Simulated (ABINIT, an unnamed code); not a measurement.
## SiC (Moissanite 3C): the gap against temperature

How much does zero-point motion change the gap of SiC (Moissanite 3C)?

Method: DFT LDA, scalar-relativistic, plane waves, PseudoDojo norm-conserving pseudopotentials, in ABINIT 10.8.3.

**What experiment says.**

“On melting of silicon carbide under pressure” (2012, arxiv:1210.3244) quotes from earlier work for SiC, 3C polytype (zincblende) (single crystals from silicon oxide and carbon black reaction at 2800 K, annealed in air): lattice constant a (a of cubic 3C-SiC starting crystals) 4.357 Å [Starting-material characterisation; no method, uncertainty or temperature given].

For SiC, cubic 3C zincblende (literature value), “Insight into the structural, elastic and electronic properties of a new orthorhombic 6O-SiC polytype” (2020, pmc:7200658) quotes earlier work: band gap (indirect gap) 2.4 eV [literature value; measurement temperature and method not stated].

For SiC, 3C (beta, cubic zinc blende) (literature average; scatter up to 0.2), “Infrared properties of SiC particles” (1999, arxiv:astro-ph/9903031) quotes earlier work: ε∞ (high-frequency dielectric constant) 6.49 [average of published experimental values; polytype label garbled in the row, 3C inferred …].

“The effects of helium, strontium, and silver triple ions implanted into SiC” (2023, pmc:10585298) reports for SiC, zincblende 3C (polycrystalline, some 6H present), by Raman spectroscopy, 532 nm (un-implanted polycrystalline wafer, mainly 3C with some 6H): Raman mode (TO, upper component of the split transverse peak) about 794.3 cm⁻¹ [polycrystalline mixed 3C/6H wafer; TO peak is split, unlike ideal 3C].

For SiC, 3C (zinc blende) (high-purity CVD 3C-SiC wafer, 292 K), “Optical properties of silicon carbide for astrophysical applications I. New laboratory infrared reflectance spectra and optical constants” (2008, arxiv:0803.1210) gives, by FTIR reflectance, classical dispersion analysis: infrared mode (TO at Gamma) about 797.5 cm⁻¹ [TO position from reflectance band and dispersion fit; imperfect surface polish].

Report form: the programs' logs are mostly left out.

## Step 1: Set-up

Symmetry: F-43m, No. 216, cubic system. Conventional cell: a = 4.358 Å, b = 4.358 Å, c = 4.358 Å, α = 90.00°, β = 90.00°, γ = 90.00°. Nearest to Si lie 4 C at 1.89 Å. Nearest to C lie 4 Si at 1.89 Å. Farther neighbours are not listed.

## Step 2: A first look

A first run with smearing and empty bands tells whether the crystal has a gap, which decides between fixed occupations and smearing later on.

Contents of probe.abi:

```
# ground state
tolvrs 1.0d-08
prtden 1
prtwf 1
prtpot 1

# basis, mesh and filling
ecut 37.0
ngkpt 8 8 8
nshiftk 1
shiftk 0.0 0.0 0.0
istwfk *1
occopt 7
tsmear 0.005
nband 9
nstep 100
diemac 9.0
prtebands 0
prtgsr 0
useylm 1

# cell and atoms
acell 3*1.0 Angstrom
rprim 
    0.0 2.179 2.179
    2.179 0.0 2.179
    2.179 2.179 0.0
ntypat 2
znucl 14 6
natom 2
typat 1 2
xred 
    0.0 0.0 0.0
    0.25 0.25 0.25
pp_dirpath "./pseudo"
pseudos "Si.upf, C.upf"
```

On the command line:

```console
OMP_NUM_THREADS=1 mpirun -n 4 abinit probe.abi > probe.log
```

Elapsed: 3.9 s, on 4 MPI ranks of Arm Neoverse V1, shared host.

This step gave:

| Item | Value |
| --- | --- |
| volume per atom | 10.35 Å³ |
| pressure | -5.208 GPa |
| gap on the k-mesh | 1.327 eV |

A gap of 1.3 eV opens on this mesh, so the crystal is taken as an insulator; the printed pressure holds the stress of the finite basis too.

## Step 3: Relaxing the cell and atoms

The harmonic expansion needs vanishing forces, and a free crystal bears no stress, so cell and atoms are brought to rest. Stress is more sensitive to the basis than forces are: the last 3 Ha under the cutoff are smoothed with ecutsm, and the cutoff is raised above that of the later runs.

Contents of relax.abi:

```
# relaxation
ionmov 2
optcell 2
dilatmx 1.08
ntime 40
tolmxf 1.0d-05
tolvrs 1.0d-14
prtwf 0
prtden 0
chksymtnons 0

# basis, mesh and filling
ecut 46.0
ecutsm 3.0
ngkpt 10 10 10
nshiftk 1
shiftk 0.0 0.0 0.0
istwfk *1
occopt 1
nband 4
nstep 100
diemac 9.0
prtebands 0
prtgsr 0
useylm 1

# cell and atoms
acell 3*1.0 Angstrom
rprim 
    0.0 2.179 2.179
    2.179 0.0 2.179
    2.179 2.179 0.0
ntypat 2
znucl 14 6
natom 2
typat 1 2
xred 
    0.0 0.0 0.0
    0.25 0.25 0.25
pp_dirpath "./pseudo"
pseudos "Si.upf, C.upf"
```

On the command line:

```console
OMP_NUM_THREADS=1 mpirun -n 4 abinit relax.abi > relax.log
```

Wall time 18 s (4 MPI ranks).

Relaxation path:

```csv
step,energy less that of the first step (eV),largest force (eV/Å),volume (Å³)
1,0.0000,0.0000,20.69
2,-0.0063,0.0000,20.38
3,-0.0071,0.0000,20.23
4,-0.0071,0.0000,20.24
```

```csv
"conventional cell, symmetrised",before,after,change
a (Å),4.358,4.326,-0.7 %
b (Å),4.358,4.326,-0.7 %
c (Å),4.358,4.326,-0.7 %
volume (Å³/atom),10.35,10.12,-2.2 %
```

Final coordinates:

```cif
data_structure
_symmetry_space_group_name_H-M 'P 1'
_symmetry_Int_Tables_number 1
_cell_length_a 3.0587
_cell_length_b 3.0587
_cell_length_c 3.0587
_cell_angle_alpha 60.000
_cell_angle_beta 60.000
_cell_angle_gamma 60.000
_cell_volume 20.24
loop_
_atom_site_label
_atom_site_type_symbol
_atom_site_fract_x
_atom_site_fract_y
_atom_site_fract_z
_atom_site_occupancy
Si1 Si 0.00000 0.00000 0.00000 1
C2 C 0.25000 0.25000 0.25000 1
```

This step gave:

| Property | Result |
| --- | --- |
| volume per atom | 10.12 Å³ |
| pressure | -3.34e-4 GPa |

The volume changes by -2.2 % in this run and stands -2.2 % from the first cell.

## Step 4: Self-consistent run for the response

The response is built on these wavefunctions, so the potential is converged far more tightly than an energy would need.

Contents of gs.abi:

```
# ground state
tolvrs 1.0d-16
prtden 1
prtwf 1
prtpot 1

# basis, mesh and filling
ecut 37.0
ngkpt 12 12 12
nshiftk 1
shiftk 0.0 0.0 0.0
istwfk *1
occopt 1
nband 4
nstep 100
diemac 9.0
prtebands 0
prtgsr 0
useylm 1

# cell and atoms
acell 3*1.0 Angstrom
rprim 
    0.0 2.162860716 2.162860716
    2.162860716 0.0 2.162860716
    2.162860716 2.162860716 0.0
ntypat 2
znucl 14 6
natom 2
typat 1 2
xred 
    0.0 0.0 0.0
    0.25 0.25 0.25
pp_dirpath "./pseudo"
pseudos "Si.upf, C.upf"
```

On the command line:

```console
OMP_NUM_THREADS=1 mpirun -n 4 abinit gs.abi > gs.log
```

The job ended after 4.6 s (4 MPI ranks).

This step gave:

| Item | Value |
| --- | --- |
| pressure | -0.3440 GPa |

The cell stands at -0.34 GPa: the relaxation ran with a smoothed and higher cutoff and on another k mesh.

## Step 5: The gap at rest

Empty bands on the ground state's density check that the gap assumed so far is there in this cell.

Contents of gap.abi:

```
# empty bands on the ground state's density
iscf -2
getden_filepath "gso_DEN"
tolwfr 1.0d-12
nbdbuf 2
prtwf 0

# basis, mesh and filling
ecut 37.0
ngkpt 12 12 12
nshiftk 1
shiftk 0.0 0.0 0.0
istwfk *1
occopt 1
nband 8
nstep 100
diemac 9.0
prtebands 0
prtgsr 0
useylm 1

# cell and atoms
acell 3*1.0 Angstrom
rprim 
    0.0 2.162860716 2.162860716
    2.162860716 0.0 2.162860716
    2.162860716 2.162860716 0.0
ntypat 2
znucl 14 6
natom 2
typat 1 2
xred 
    0.0 0.0 0.0
    0.25 0.25 0.25
pp_dirpath "./pseudo"
pseudos "Si.upf, C.upf"
```

On the command line:

```console
OMP_NUM_THREADS=1 mpirun -n 4 abinit gap.abi > gap.log
```

Wall time 4.2 s (4 MPI ranks); 17 s of CPU time.

Numbers from this step:

- gap on the k-mesh: 1.311 eV

In this cell the gap on the mesh is 1.3 eV, indirect (smallest direct 4.6 eV), so fixed occupations hold.

## Step 6: Zone-centre response

The derivative of the wavefunctions by k comes first, since the response to a field is built on it; then the field and the displacements that symmetry doesn't supply are solved at q = 0.

It reads the wavefunctions written in step 4.

Contents of dfpt_gamma.abi:

```
ndtset 2

# common to the responses
getwfk_filepath "gso_WFK"
kptopt 2
nqpt 1
qpt 0.0 0.0 0.0
asr 0
chneut 0

# d/dk
rfelfd1 2
rfdir1 1 1 1
iscf1 -3
tolwfr1 1.0d-20

# displacements, field
rfphon2 1
rfatpol2 1 2
rfdir2 1 1 1
rfelfd2 3
getddk2 1
tolvrs2 1.0d-10
prtwf2 0
prtpot2 1

# basis, mesh and filling
ecut 37.0
ngkpt 12 12 12
nshiftk 1
shiftk 0.0 0.0 0.0
istwfk *1
occopt 1
nband 4
nstep 100
diemac 9.0
prtebands 0
prtgsr 0
useylm 1

# cell and atoms
acell 3*1.0 Angstrom
rprim 
    0.0 2.162860716 2.162860716
    2.162860716 0.0 2.162860716
    2.162860716 2.162860716 0.0
ntypat 2
znucl 14 6
natom 2
typat 1 2
xred 
    0.0 0.0 0.0
    0.25 0.25 0.25
pp_dirpath "./pseudo"
pseudos "Si.upf, C.upf"
```

On the command line:

```console
OMP_NUM_THREADS=1 mpirun -n 4 abinit dfpt_gamma.abi > dfpt_gamma.log
```

Elapsed: 2.3 min, on 4 MPI ranks; 9.1 min of CPU time.

This step gave:

| Quantity | Value |
| --- | --- |
| miss of the charge sum rule | 0.001506 e |
| largest acoustic frequency at the zone centre before the sum rule | 0.44 cm⁻¹ |
| highest optical zone-centre mode (no LO-TO term) | 798.0 cm⁻¹ |
| lowest optical zone-centre mode | 798.0 cm⁻¹ |
| mean high-frequency dielectric constant | 6.88 |
| largest Born charge in size (third of the trace) | 2.723 e |

Born charge (rows field, columns displacement), before the sum rule (e), principal values of the symmetric part by kind of site:

```csv
atom,atoms with these values,low,middle,high,mean
Si1,1,2.72,2.72,2.72,2.72
C2,1,-2.72,-2.72,-2.72,-2.72
```

In full for C2:

```
-2.72  0.00  0.00
 0.00 -2.72  0.00
 0.00  0.00 -2.72
```

High-frequency dielectric tensor:

```
6.88 0.00 0.00
0.00 6.88 0.00
0.00 0.00 6.88
```

The acoustic modes at Γ come out as far as 0.4 cm⁻¹ from zero, where they should vanish, a small numerical error; the Born charges miss their sum rule by 0.0015 e, which is good.

## Step 7: Phonons on a q mesh

Linear response treats each wavevector of the 4×4×4 mesh in the unit cell; the first-order potentials are kept for the electron-phonon matrix elements.

Contents of dfpt_q.abi:

```
ndtset 7

# wavevectors
qpt1 0.25 0.0 0.0
qpt2 0.5 0.0 0.0
qpt3 0.25 0.25 0.0
qpt4 0.5 0.25 0.0
qpt5 -0.25 0.25 0.0
qpt6 0.5 0.5 0.0
qpt7 -0.25 0.5 0.25

# displacements
getwfk_filepath "gso_WFK"
getwfq_filepath "gso_WFK"
kptopt 3
nqpt 1
rfphon 1
rfatpol 1 2
rfdir 1 1 1
tolvrs 1.0d-10
prtwf 0
prtpot 1

# basis, mesh and filling
ecut 37.0
ngkpt 12 12 12
nshiftk 1
shiftk 0.0 0.0 0.0
istwfk *1
occopt 1
nband 4
nstep 100
diemac 9.0
prtebands 0
prtgsr 0
useylm 1

# cell and atoms
acell 3*1.0 Angstrom
rprim 
    0.0 2.162860716 2.162860716
    2.162860716 0.0 2.162860716
    2.162860716 2.162860716 0.0
ntypat 2
znucl 14 6
natom 2
typat 1 2
xred 
    0.0 0.0 0.0
    0.25 0.25 0.25
pp_dirpath "./pseudo"
pseudos "Si.upf, C.upf"
```

On the command line:

```console
OMP_NUM_THREADS=1 mpirun -n 4 abinit dfpt_q.abi > dfpt_q.log
```

Run time: 25 min. Hardware: 4 MPI ranks.

Read from the output:

```yaml
lowest_mode_on_the_q_mesh_acoustic_ones_at_the_zone_centre_apart: 196.8 cm⁻¹
```

Frequencies (cm⁻¹) before the sum rule at the irreducible wavevectors but Γ, which is solved apart; negative means imaginary. Frequencies by wavevector:

```csv
q (fractions),star,mode 1,mode 2,mode 3,mode 4,mode 5,mode 6
0.25 0 0,8,196.8,196.8,406.4,784.4,784.4,926.2
0.5 0 0,4,260.5,260.5,615.5,772.7,772.7,841.4
0.25 0.25 0,6,276.4,276.4,401.9,783.2,783.2,929.3
0.5 0.25 0,24,328.6,405.6,544.2,769.3,777.1,864
-0.25 0.25 0,12,288.8,399.4,489.1,765.7,788.5,881.8
0.5 0.5 0,3,366.3,366.3,634.6,768.6,768.6,830.3
-0.25 0.5 0.25,6,402.8,464.1,537.8,743.9,780.1,860.8
```

## Step 8: Dispersion

anaddb transforms the dynamical matrices to force constants, with the dipole-dipole part treated apart, and back along the path; points of the mesh come back as solved, but for the sum rule and, in polar crystals, the LO-TO term at Γ; the rest is interpolation.

Contents of anaddb.abi:

```
ddb_filepath "all_DDB"
output_file "anaddb.abo"
outdata_prefix "anaddb"
ifcflag 1
ngqpt 4 4 4
nqshft 1
q1shft 0.0 0.0 0.0
asr 1
chneut 1
dipdip 1
dipquad 0
quadquad 0
enunit 0
eivec 0
nph1l 62
qph1l 
    -5.0d-06 -5.0d-06 0.0 1.0
    -0.05 -0.05 0.0 1.0
    -0.1 -0.1 0.0 1.0
    -0.15 -0.15 0.0 1.0
    -0.2 -0.2 0.0 1.0
    -0.25 -0.25 0.0 1.0
    -0.3 -0.3 0.0 1.0
    -0.35 -0.35 0.0 1.0
    -0.4 -0.4 0.0 1.0
    -0.45 -0.45 0.0 1.0
    -0.5 -0.5 0.0 1.0
    -0.4875 -0.4875 0.025 1.0
    -0.475 -0.475 0.05 1.0
    -0.4625 -0.4625 0.075 1.0
    -0.45 -0.45 0.1 1.0
    -0.4375 -0.4375 0.125 1.0
    -0.425 -0.425 0.15 1.0
    -0.4125 -0.4125 0.175 1.0
    -0.4 -0.4 0.2 1.0
    -0.3875 -0.3875 0.225 1.0
    -0.375 -0.375 0.25 1.0
    -0.375 0.0 0.375 1.0
    -0.3375 0.0 0.3375 1.0
    -0.3 0.0 0.3 1.0
    -0.2625 0.0 0.2625 1.0
    -0.225 0.0 0.225 1.0
    -0.1875 0.0 0.1875 1.0
    -0.15 0.0 0.15 1.0
    -0.1125 0.0 0.1125 1.0
    -0.075 0.0 0.075 1.0
    -0.0375 0.0 0.0375 1.0
    0.0 0.0 5.0d-06 1.0
    0.0 0.0 0.05 1.0
    0.0 0.0 0.1 1.0
    0.0 0.0 0.15 1.0
    0.0 0.0 0.2 1.0
    0.0 0.0 0.25 1.0
    0.0 0.0 0.3 1.0
    0.0 0.0 0.35 1.0
    0.0 0.0 0.4 1.0
    0.0 0.0 0.45 1.0
    0.0 0.0 0.5 1.0
    -0.05 -0.025 0.475 1.0
    -0.1 -0.05 0.45 1.0
    -0.15 -0.075 0.425 1.0
    -0.2 -0.1 0.4 1.0
    -0.25 -0.125 0.375 1.0
    -0.3 -0.15 0.35 1.0
    -0.35 -0.175 0.325 1.0
    -0.4 -0.2 0.3 1.0
    -0.45 -0.225 0.275 1.0
    -0.5 -0.25 0.25 1.0
    -0.5 -0.275 0.225 1.0
    -0.5 -0.3 0.2 1.0
    -0.5 -0.325 0.175 1.0
    -0.5 -0.35 0.15 1.0
    -0.5 -0.375 0.125 1.0
    -0.5 -0.4 0.1 1.0
    -0.5 -0.425 0.075 1.0
    -0.5 -0.45 0.05 1.0
    -0.5 -0.475 0.025 1.0
    -0.5 -0.5 0.0 1.0
```

Contents of mrgddb.in:

```
all_DDB
merged
8
dfpt_gammao_DS2_DDB
dfpt_qo_DS1_DDB
dfpt_qo_DS2_DDB
dfpt_qo_DS3_DDB
dfpt_qo_DS4_DDB
dfpt_qo_DS5_DDB
dfpt_qo_DS6_DDB
dfpt_qo_DS7_DDB
```

On the command line:

```console
mrgddb < mrgddb.in > mrgddb.log
OMP_NUM_THREADS=1 anaddb anaddb.abi > anaddb.log
```

Elapsed: 0.75 s, on 1 thread.

This step gave:

```
lowest frequency on the path : 0 cm⁻¹
```

Anaddb, dipole-dipole term. The phonon branches at the labelled points (cm⁻¹):

```csv
point,branch 1,branch 2,branch 3,branch 4,branch 5,branch 6
Γ,0,0,0,798,798,974
halfway,276,276,402,783,783,929
X,366,366,635,769,769,830
halfway,364,396,615,764,767,842
U,353,447,568,760,763,862
jump to K,353,447,568,760,763,862
halfway,230,323,420,776,796,905
Γ,0,0,0,798,798,974
halfway,197,197,406,784,784,926
L,260,260,616,773,773,841
halfway,328,391,562,767,772,862
W,403,464,538,744,780,861
halfway,384,405,597,754,774,848
X,366,366,635,769,769,830
```

All branches are real along the path.

## Step 9: Sums over the zone

Sums over the zone need many more wavevectors than were solved, so the interpolation is sampled on a dense mesh.

Contents of anaddb.abi:

```
ddb_filepath "all_DDB"
output_file "anaddb.abo"
outdata_prefix "anaddb"
ifcflag 1
ngqpt 4 4 4
nqshft 1
q1shft 0.0 0.0 0.0
asr 1
chneut 1
dipdip 1
dipquad 0
quadquad 0
prtdos 2
ng2qpt 18 18 18
dosdeltae 4.5563e-06
ntemper 11
temperinc 100.0
tempermin 0.0
```

On the command line:

```console
OMP_NUM_THREADS=1 anaddb anaddb.abi > anaddb.log
```

Run time: 6.5 s. Hardware: 1 thread.

This step gave:

| Property | Result |
| --- | --- |
| share of modes beyond 3i cm⁻¹ on the dense interpolated mesh | 0 |
| zero-point energy per atom | 111.4 meV |
| heat capacity at 300 K | 13.40 J/(mol atoms K) |
| vibrational entropy at 300 K | 8.4 J/(mol atoms K) |

The phonon density of states has structure finer than the step of the table below, so its rows give means over 50 cm⁻¹, whole bins alone (the curve runs from 0 to 1020 cm⁻¹). Peaks (cm⁻¹: height): 366.0: 0.0146, 774.0: 0.106, 864.0: 0.0389.

Tetrahedra. Table of phonon density of states by wavenumber; means over each step:

wavenumber (cm⁻¹), phonon density of states (1/cm⁻¹/cell) and a bar:
```
       50      0.000 
      100      0.000 #
      150      0.001 ##
      200      0.002 ###
      250      0.005 ########
      300      0.009 ##############
      350      0.012 ##################
      400      0.008 ############
      450      0.005 ########
      500      0.004 #####
      550      0.009 #############
      600      0.002 ####
      650      0.000 
      700      0.000 
      750      0.019 ############################
      800      0.021 ##############################
      850      0.012 #################
      900      0.006 #########
      950      0.002 ###
```

Harmonic thermodynamic functions per atom, summed over the density of states scaled to three modes an atom; melting is ignored. Thermodynamic functions:

```csv
T (K),F_vib (meV/atom),S (J/mol-atom/K),C_V (J/mol-atom/K)
0,111.4,0,0
50,111.3,0.066,0.242
100,111.2,0.723,2.183
200,108.9,4.045,8.166
300,102.5,8.4,13.4
400,91.46,12.78,16.98
500,76.08,16.84,19.26
600,56.7,20.49,20.74
700,33.74,23.77,21.73
800,7.55,26.71,22.42
900,-21.54,29.39,22.91
1000,-53.27,31.82,23.27
```

At 300 K the heat capacity has reached 54 % of the Dulong-Petit value.

## Step 10: Modes with the sum rule

anaddb reads the merged derivatives, imposes the acoustic sum rule and charge neutrality, and adds the LO-TO term along chosen directions.

Contents of anaddb.abi:

```
ddb_filepath "gamma_DDB"
output_file "anaddb.abo"
outdata_prefix "anaddb"
asr 1
chneut 1
enunit 2
eivec 1
nph1l 1
qph1l 0.0 0.0 0.0 1.0
dieflag 1
nph2l 3
qph2l 
    1.0 0.0 0.0 0.0
    0.0 0.0 1.0 0.0
    1.0 1.0 1.0 0.0
```

Contents of mrgddb.in:

```
gamma_DDB
merged
2
dfpt_gammao_DS2_DDB
gso_DDB
```

On the command line:

```console
mrgddb < mrgddb.in > mrgddb.log
OMP_NUM_THREADS=1 anaddb anaddb.abi > anaddb.log
```

It took 0.5 s on 1 thread.

Numbers from this step:

```
mean static dielectric constant      : 10.24
highest mode moved by the LO-TO term : 973.7 cm⁻¹
```

No LO-TO term; unit eigenvectors of the mass-weighted matrix, from anaddb's displacements. Modes at Γ, with each element's share of the kinetic energy:

```csv
mode,frequency (cm⁻¹),symmetry,Si %,C %
1,0.0,acoustic,70,30
2,0.0,acoustic,70,30
3,0.0,acoustic,70,30
4,798.0,T2,30,70
5,798.0,T2,30,70
6,798.0,T2,30,70
```

Displacements in mode 5 (798.0 cm⁻¹), the largest set to 1:
```
Si1  0.00  0.43  0.00
C2   0.00 -1.00  0.00
```

Trace of the oscillator strength, degenerate modes summed. Lines of the infrared spectrum (strongest = 100):

```csv
position (cm⁻¹),lines merged,"IR intensity, relative"
798,3,100
```

Static dielectric tensor (ions relaxed, fixed cell):

```
10.24  0.00  0.00
 0.00 10.24  0.00
 0.00  0.00 10.24
```

## Step 11: Levels on a dense mesh

The self-energy needs states at k+q for every q of the fine mesh, and a few empty bands; the higher ones come from a Sternheimer equation.

Contents of nscf.abi:

```
# bands on a dense mesh
iscf -2
getden_filepath "gso_DEN"
tolwfr 1.0d-16
nbdbuf 2
prtwf 1

# basis, mesh and filling
ecut 37.0
ngkpt 12 12 12
nshiftk 1
shiftk 0.0 0.0 0.0
istwfk *1
occopt 1
nband 12
nstep 100
diemac 9.0
prtebands 0
prtgsr 0
useylm 1

# cell and atoms
acell 3*1.0 Angstrom
rprim 
    0.0 2.162860716 2.162860716
    2.162860716 0.0 2.162860716
    2.162860716 2.162860716 0.0
ntypat 2
znucl 14 6
natom 2
typat 1 2
xred 
    0.0 0.0 0.0
    0.25 0.25 0.25
pp_dirpath "./pseudo"
pseudos "Si.upf, C.upf"
```

On the command line:

```console
OMP_NUM_THREADS=1 mpirun -n 4 abinit nscf.abi > nscf.log
```

Run time: 6.6 s. Hardware: 4 MPI ranks.

## Step 12: Electron-phonon self-energy

Fan and Debye-Waller terms are first summed on the solved q mesh alone.

Contents of zpr.abi:

```
# electron-phonon self-energy
optdriver 7
eph_task 4
getwfk_filepath "nscfo_WFK"
getddb_filepath "all_DDB"
getdvdb_filepath "all_DVDB"
getpot_filepath "gso_POT"
eph_stern 1
ddb_ngqpt 4 4 4
eph_ngqpt_fine 4 4 4
eph_intmeth 1
zcut 0.1 eV
tmesh 0.0 100.0 7
gw_qprange 0
symsigma 1
eph_np_pqbks 1 4 1 1 1
dipquad 0
quadquad 0
prtphdos 0
ph_nqpath 0

# basis, mesh and filling
ecut 37.0
ngkpt 12 12 12
nshiftk 1
shiftk 0.0 0.0 0.0
istwfk *1
occopt 1
nband 10
nstep 100
diemac 9.0
prtebands 0
prtgsr 0
useylm 1

# cell and atoms
acell 3*1.0 Angstrom
rprim 
    0.0 2.162860716 2.162860716
    2.162860716 0.0 2.162860716
    2.162860716 2.162860716 0.0
ntypat 2
znucl 14 6
natom 2
typat 1 2
xred 
    0.0 0.0 0.0
    0.25 0.25 0.25
pp_dirpath "./pseudo"
pseudos "Si.upf, C.upf"
```

On the command line:

```console
OMP_NUM_THREADS=1 mpirun -n 4 abinit zpr.abi > zpr.log
```

Elapsed: 3.3 s, on 4 MPI ranks.

Read from the output:

- Kohn-Sham gap on the mesh: 1.31 eV
- zero-point shift of the gap: -114 meV
- shift of the gap at 300 K: -130 meV

At zero temperature. Terms at the band edges:

```csv
edge,k (fractions),Kohn-Sham level (eV),Fan (meV),Debye-Waller (meV),sum (meV),Z
valence top,0 0 0,7.338,-1381,1457,76,0.934
conduction bottom,0.5 0.5 0,8.648,-109,71,-38,1.018
```

Electron-phonon part alone, no thermal expansion. Change of the gap against temperature:

```csv
temperature (K),on the mass shell (meV),linearised quasiparticle (meV)
0,-114,-110
100,-114,-110
200,-119,-114
300,-130,-124
400,-144,-137
500,-161,-152
600,-180,-168
```

At 0 K, on the mass shell, the valence top moves by +76 meV and the conduction bottom by -38 meV; Fan and Debye-Waller terms largely cancel.

## Step 13: Band edges against temperature

The sum is carried to a 6×6×6 mesh with interpolated potentials, at a broadening of 0.1 eV.

zpr.abi, as its differences from that of step 12:

```diff
@@ -9,3 +9,3 @@
 ddb_ngqpt 4 4 4
-eph_ngqpt_fine 4 4 4
+eph_ngqpt_fine 6 6 6
 eph_intmeth 1
```

Run time: 7.6 s. Hardware: 4 MPI ranks.

This step gave:

```
zero-point shift of the gap : -113 meV
shift of the gap at 300 K   : -132 meV
```

At zero temperature. Terms at the band edges:

```csv
edge,k (fractions),Kohn-Sham level (eV),Fan (meV),Debye-Waller (meV),sum (meV),Z
valence top,0 0 0,7.338,-1399,1477,78,0.916
conduction bottom,0.5 0.5 0,8.648,-108,73,-35,0.984
```

At 0 K, on the mass shell, the valence top moves by +78 meV and the conduction bottom by -35 meV; Fan and Debye-Waller terms largely cancel.

(Continued in part 2 of 2.)

[Host names and launcher messages were left out of these logs when they were recorded.]

[Logs are printed without paths, hosts, clocks, repeated set-up lines and the standing remarks that a program may print on its own settings, such as how far it seeks lower states.]

[Hosts, paths, dates, database ids (printed as entryN), source tags and the programs' standing remarks are cut or masked in the printed files.]
